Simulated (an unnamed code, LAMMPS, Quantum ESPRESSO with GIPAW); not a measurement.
# Melt-quench, DFT and GIPAW on a model borosilicate glass, part 3 of 3

LAMMPS, the unnamed code and Quantum ESPRESSO with GIPAW; PBE.

So far. Step 3 (Field gradients): The largest coupling is 6.9 MHz, on O22 (bridging B-O-Si).

## Step 6: NMR parameters atom by atom

To read the numbers as a spectroscopist would, each atom is sorted by its first and second neighbours.

Shifts follow from reference lines fitted to measured solids with this functional and these files. 29Si: δ = (307.4 − σ) / 1.249, zero at TMS, fitted to 10 measured sites in Al2Si2O5(OH)4, Al2SiO5, BaSiO3, Li2Si2O5, LiAlSi2O6, Mg3Si4O10(OH)2, SiO2, SrLi2SiO4 and Zn4Si2O7(OH)2·H2O, with a scatter of 1.5 ppm (standard error over the points kept); 11B: δ = (94.1 − σ) / 0.982, zero at BF3·OEt2, fitted to 4 measured sites in BN, Ca(BH4)2, CaB2Si2O8 and Na2Al2B2O7, with a scatter of 0.18 ppm (standard error over the points kept); 23Na: δ = (557.0 − σ) / 1.351, zero at aqueous Na+, fitted to 4 measured sites in Na2S, NaCl, NaF and NaOH, with a scatter of 2.5 ppm (standard error over the points kept); 17O: δ = (262.5 − σ) / 1.175, zero at liquid water, fitted to 6 measured sites in Al2O3, Li2SO4·H2O, MgO and SiO2, with a scatter of 5.3 ppm (standard error over the points kept). Those crystals were relaxed in atoms and cell by the unnamed code on the PAW set used for this model (soft_2). The σ that goes into the lines is σ_iso plus the shape term of a spherical sample, 7.2 ppm here. The silicon line rests on four-coordinate oxides alone. NaBH4 (an ordered model of a disordered phase, 8 ppm off the line) was left out of the boron fit. Of the shifts, some of 23Na (fitted from 7.17 to 49.8 ppm) lie beyond the fitted range, where the error can exceed the scatter.

The shape term of the log (7.25 ppm) is taken off the shieldings. Neighbours count within bond cut-offs, each next neighbour once, also across a shared edge; Qn counts bridges to any network cation, and angles are those at anions between two network cations; modifiers count anions within a fixed reach (Li 2.6, Na and Ca 3.0, Sr 3.2, Ba 3.4, K 3.45 Å to O), and bonds to H stay out of an anion's mean; (×n) marks like atoms. Qn is a tetrahedron with n bridging anions; a number in brackets is a coordination number. C_Q is for 11B, 23Na and 17O.

```tsv
atom	surroundings	further	mean bond (Å)	bridge angle (°)	σ_iso (ppm)	span (ppm)	δ_iso (ppm)	C_Q (MHz)	η_Q
Si1	Q3	next 3 B	1.656	138	409.4	159.4	-87.5	-	-
Si2	Q3	next 3 B	1.654	136	409.0	142.2	-87.2	-	-
Si3	Q2	next 2 B	1.650	135	403.1	164.6	-82.5	-	-
B4	B[3]	next 1 B, 2 Si	1.380	134	71.5	3.7	15.6	2.58	0.05
B5	B[3]	next 1 B, 2 Si	1.389	128	70.2	26.7	16.9	2.56	0.26
B6	B[3]	next 1 B, 2 Si	1.381	141	77.0	19.6	10.0	2.26	0.22
B7	B[4]	next 1 B, 2 Si	1.517	132	84.3	59.7	2.6	-1.77	0.16
Na8	Na[4]	-	2.347	-	528.2	56.1	15.9	5.98	1.00
Na9	Na[5]	-	2.487	-	545.7	27.5	3.0	-3.16	0.16
Na10	Na[6]	-	2.455	-	526.0	41.8	17.5	4.51	0.97
Na11	Na[4]	-	2.474	-	545.3	29.6	3.3	3.20	0.67
Na12	Na[5]	-	2.446	-	546.7	35.7	2.3	3.22	0.68
Na13	Na[5]	-	2.428	-	533.3	52.2	12.1	-5.77	0.71
O14	bridging B-O-B	near 1 Na	1.468	133	136.8	-	100.8	-5.84	0.97
O15	bridging B-O-Si	near 1 Na	1.566	149	167.5	-	74.7	-6.79	0.05
O16	bridging B-O-Si	near 1 Na	1.530	142	163.9	-	77.7	-6.07	0.52
O17	bridging B-O-B	near 2 Na	1.400	124	152.9	-	87.1	-6.50	0.71
O18	bridging B-O-Si	near 2 Na	1.559	124	154.0	-	86.2	-5.55	0.71
O19	non-bridging Si-O	near 3 Na	1.600	-	232.5	-	19.4	-3.06	0.35
O20	bridging B-O-Si	near 2 Na	1.531	136	145.4	-	93.5	-5.16	0.35
O21	non-bridging Si-O	near 3 Na	1.590	-	193.3	-	52.7	-3.35	0.40
O22	bridging B-O-Si	near 2 Na	1.548	157	178.2	-	65.5	-6.89	0.52
O23	bridging B-O-Si	-	1.516	143	149.2	-	90.2	-6.06	0.50
O24	non-bridging Si-O	near 3 Na	1.614	-	206.5	-	41.5	-2.74	0.40
O25	bridging B-O-Si	near 1 Na	1.552	128	163.0	-	78.5	5.99	0.98
O26	non-bridging Si-O	near 3 Na	1.588	-	207.9	-	40.3	-3.30	0.37
O27	non-bridging B-O	near 2 Na	1.346	-	192.1	-	53.7	-3.53	0.48
O28	bridging B-O-Si	near 3 Na	1.640	115	175.1	-	68.2	-4.68	0.83
```

Gathered by surroundings (P_Q = |C_Q| (1 + η²/3)^½):

```tsv
nucleus	surroundings	atoms	scale	mean (ppm)	range (ppm)	mean P_Q (MHz)
29Si	Q2	1	δ_iso	-82.5	-	-
29Si	Q3	2	δ_iso	-87.3	-87.5 to -87.2	-
11B	B[3]	3	δ_iso	14.2	10.0 to 16.9	2.48
11B	B[4]	1	δ_iso	2.6	-	1.78
23Na	Na[6]	1	δ_iso	17.5	-	5.17
23Na	Na[4]	2	δ_iso	9.6	3.3 to 15.9	5.17
23Na	Na[5]	3	δ_iso	5.8	2.3 to 12.1	4.29
17O	bridging B-O-B	2	δ_iso	94.0	87.1 to 100.8	6.86
17O	bridging B-O-Si	8	δ_iso	79.3	65.5 to 93.5	6.25
17O	non-bridging B-O	1	δ_iso	53.7	-	3.66
17O	non-bridging Si-O	4	δ_iso	38.5	19.4 to 52.7	3.19
```

Simulated spectrum: 29Si MAS at 10 kHz, 11.7 T (99.0 MHz), lines broadened by 4 ppm; rigid lattice, with dipolar and J couplings left out.

δ (ppm), intensity and a bar:
```
     42.8       0.00 
     35.4       0.00 
     28.1       0.00 
     20.8       0.01 
     13.5       0.04 #
      6.2       0.00 
     -1.1       0.00 
     -8.5       0.00 
    -15.8       0.00 
    -23.1       0.00 
    -30.4       0.00 
    -37.7       0.00 
    -45.0       0.00 
    -52.4       0.00 
    -59.7       0.00 
    -67.0       0.00 
    -74.3       0.01 
    -81.6       0.45 ##############
    -87.1       1.00 ##############################
    -88.9       0.64 ###################
    -96.3       0.01 
   -103.6       0.00 
   -110.9       0.00 
   -118.2       0.00 
   -125.5       0.00 
   -132.8       0.00 
   -140.2       0.00 
   -147.5       0.00 
   -154.8       0.00 
   -162.1       0.00 
   -169.4       0.00 
   -176.7       0.00 
   -184.1       0.02 #
   -191.4       0.01 
   -198.7       0.00 
   -206.0       0.00 
   -212.7       0.00
```

Well-separated maxima, weaker and overlapping ones left out (ppm: height): -87.1: 1.00. Spinning sidebands lie 101 ppm apart.

Simulated spectrum: 11B fast MAS, 18.8 T (256.9 MHz), central transition to second order, lines broadened by 0.6 ppm; rigid lattice, with dipolar and J couplings and satellite transitions left out.

δ (ppm), intensity and a bar:
```
     19.5       0.00 
     18.9       0.00 
     18.2       0.00 
     17.5       0.01 
     16.9       0.03 #
     16.2       0.30 #########
     15.6       0.54 ################
     14.9       0.73 ######################
     14.5       1.00 ##############################
     14.3       0.91 ###########################
     13.6       0.83 #########################
     12.9       0.69 #####################
     12.3       0.54 ################
     11.6       0.45 #############
     11.0       0.13 ####
     10.3       0.08 ##
      9.7       0.27 ########
      9.0       0.66 ####################
      8.3       0.50 ###############
      7.7       0.50 ###############
      7.3       0.58 #################
      7.0       0.50 ###############
      6.4       0.13 ####
      5.7       0.07 ##
      5.1       0.03 #
      4.4       0.01 
      3.7       0.01 
      3.1       0.03 #
      2.4       0.38 ###########
      1.9       0.94 ############################
      1.8       0.90 ###########################
      1.1       0.83 #########################
      0.5       0.34 ##########
     -0.2       0.09 ###
     -0.9       0.01 
     -1.5       0.00 
     -2.2       0.00 
     -2.8       0.00 
     -3.4       0.00
```

Well-separated maxima, weaker and overlapping ones left out (ppm: height): 14.5: 1.00, 9.0: 0.66, 7.3: 0.58, 1.9: 0.94.

Simulated spectrum: 23Na fast MAS, 18.8 T (211.9 MHz), central transition to second order, lines broadened by 5 ppm; rigid lattice, with dipolar and J couplings and satellite transitions left out.

```
δ (ppm)  intensity
   39.9       0.00
   36.9       0.00
   33.9       0.00
   31.0       0.00
   28.0       0.00
   25.0       0.00
   22.0       0.01
   19.0       0.03
   16.0       0.07
   13.0       0.12
   10.0       0.16
    7.0       0.22
    4.1       0.38
    1.1       0.75
   -1.9       0.98
   -3.2       1.00
   -4.9       0.95
   -7.9       0.64
  -10.9       0.42
  -13.9       0.29
  -16.9       0.17
  -19.9       0.10
  -22.8       0.08
  -25.8       0.07
  -28.8       0.06
  -31.8       0.05
  -34.8       0.04
  -37.8       0.03
  -40.8       0.02
  -43.8       0.01
  -46.8       0.00
  -49.7       0.00
  -52.7       0.00
  -55.7       0.00
  -58.7       0.00
  -61.7       0.00
  -64.4       0.00
```

Well-separated maxima, weaker and overlapping ones left out (ppm: height): -3.2: 1.00.

## Step 7: Beside measured glasses

The compositions differ from the model's, so these are comparisons of like units and no test of the model as a whole.

```tsv
nucleus	unit	quantity	model, mean	atoms	measured	in	source
11B	B[3]	δ_iso	14.2 ppm	3	17.4 ppm	0.124Na2O–0.124CaO–0.501B2O3–0.251SiO2	“Improved Magnetization Transfers among Quadrupolar Nuclei in Two-Dimensional Homonuclear Correlation NMR Experiments Applied to Inorganic Network Structures” (2020; pmc:7024165)
11B	B[3]	P_Q	2.48 MHz	3	2.66 MHz	0.124Na2O–0.124CaO–0.501B2O3–0.251SiO2	“Improved Magnetization Transfers among Quadrupolar Nuclei in Two-Dimensional Homonuclear Correlation NMR Experiments Applied to Inorganic Network Structures” (2020; pmc:7024165)
11B	B[4]	δ_iso	2.6 ppm	1	0.4 ppm	0.124Na2O–0.124CaO–0.501B2O3–0.251SiO2	“Improved Magnetization Transfers among Quadrupolar Nuclei in Two-Dimensional Homonuclear Correlation NMR Experiments Applied to Inorganic Network Structures” (2020; pmc:7024165)
```

## Step 8: Summary of results

| Item | Value |
| --- | --- |
| non-bridging anions per network cation | 0.71 |
| share of four-coordinate boron | 1 of 4 |
| 29Si in Q2 | 1 atom, mean δ_iso -82.5 ppm |
| 29Si in Q3 | 2 atoms, mean δ_iso -87.3 ppm |
| 11B, B with 3 neighbours | 3 atoms, mean δ_iso 14.2 ppm, mean P_Q 2.48 MHz |
| 11B, B with 4 neighbours | 1 atom, mean δ_iso 2.6 ppm, mean P_Q 1.78 MHz |
| 23Na, Na with 6 neighbours | 1 atom, mean δ_iso 17.5 ppm, mean P_Q 5.17 MHz |
| 23Na, Na with 4 neighbours | 2 atoms, mean δ_iso 9.6 ppm, mean P_Q 5.17 MHz |
| 23Na, Na with 5 neighbours | 3 atoms, mean δ_iso 5.8 ppm, mean P_Q 4.29 MHz |
| 17O, bridging B-O-B | 2 atoms, mean δ_iso 94.0 ppm, mean P_Q 6.86 MHz |
| 17O, bridging B-O-Si | 8 atoms, mean δ_iso 79.3 ppm, mean P_Q 6.25 MHz |
| 17O, non-bridging B-O | 1 atom, mean δ_iso 53.7 ppm, mean P_Q 3.66 MHz |
| 17O, non-bridging Si-O | 4 atoms, mean δ_iso 38.5 ppm, mean P_Q 3.19 MHz |

The 28 atoms fall into 11 classes of surroundings; 29Si covers δ_iso -87.5 to -82.5 ppm over Q2 and Q3. The mean 29Si shift falls with the number of bridging anions, by 5 ppm per bridge from Q2 to Q3, the order on which Qn assignments rest, though with so few atoms angles weigh in as well. Higher coordination shields B: the mean shift drops by 12 ppm for each further neighbour, judged on single atoms in some classes. The 23Na classes overlap, and bond length explains only part of their spread (correlation with the shift -0.61 over 6 atoms). Non-bridging oxygens have smaller couplings than bridging ones (mean P_Q 3.3 against 6.4 MHz), as their bonds to the modifiers are more ionic. The cell shrank by 0.2 % in volume. Of the shifts compared, 11B in B[3] lies farthest from the measured value, by 3.2 ppm, and 11B in B[4] nearest, by 2.2 ppm. The shares of structural units belong to this one small cell, cooled at 100 K/ps, and are not those of a real glass; strain and the lack of motion tend to raise C_Q of tetrahedral and modifier sites. Four-coordinate boron with a non-bridging oxygen, which this model holds, is rare in real glasses and comes from the quench potential. In tests on four oxide crystals this set-up gave field gradients 4 to 9 % above those of a second PAW code at oxygen, and 6 % below at Al in corundum. The relaxation stopped short of its force tolerance, so the values carry some ppm of added noise. The response used a single k-point, (¼, ¼, ¼). In tests on three oxide cells of about 25 atoms that left errors of 1 to 3.5 ppm on Si and Al, under 1 ppm on B, Li and H and 5 to 12 ppm on O (r.m.s., against a shifted 2×2×2 mesh); other nuclei were not tested. Spans missed by up to 10 ppm on Si and Al and by tens of ppm on O, so none are given for anions.

Wall times in the study that this comes from, which may hold more runs than are used here (Na6Si3B4O15, 28 atoms), on shared hosts:

| program | run | level | k-mesh | cutoff | hardware | wall time |
| --- | --- | --- | --- | --- | --- | --- |
| unnamed code | cell relaxation | PBE | 1×1×1 | 420 eV | 4 threads of Arm Neoverse V2 | 22 s |
| unnamed code | SCF and fields at the nuclei | PBE | 2×2×2 | 420 eV | 2 threads of Intel Xeon at 2.30GHz | 12 s |

Each time is that of one step. Some steps read the files of earlier runs, which need not all be listed here.

[Banner, clock, file and message-heading lines were taken out of the pw.x and gipaw.x logs.]

[Logs are printed without paths, hosts, clocks, repeated set-up lines and the standing remarks that a program may print on its own settings, such as how far it seeks lower states.]

[Hosts, paths, dates, database ids (printed as entryN), source tags and the programs' standing remarks are cut or masked in the printed files.]

[Where a shifted k mesh is named, it is that of the shielding runs; field gradients and relaxations by the unnamed code can have run on the unshifted mesh.]

[This study's Quantum ESPRESSO runs used a patched development version (8.0dev).]
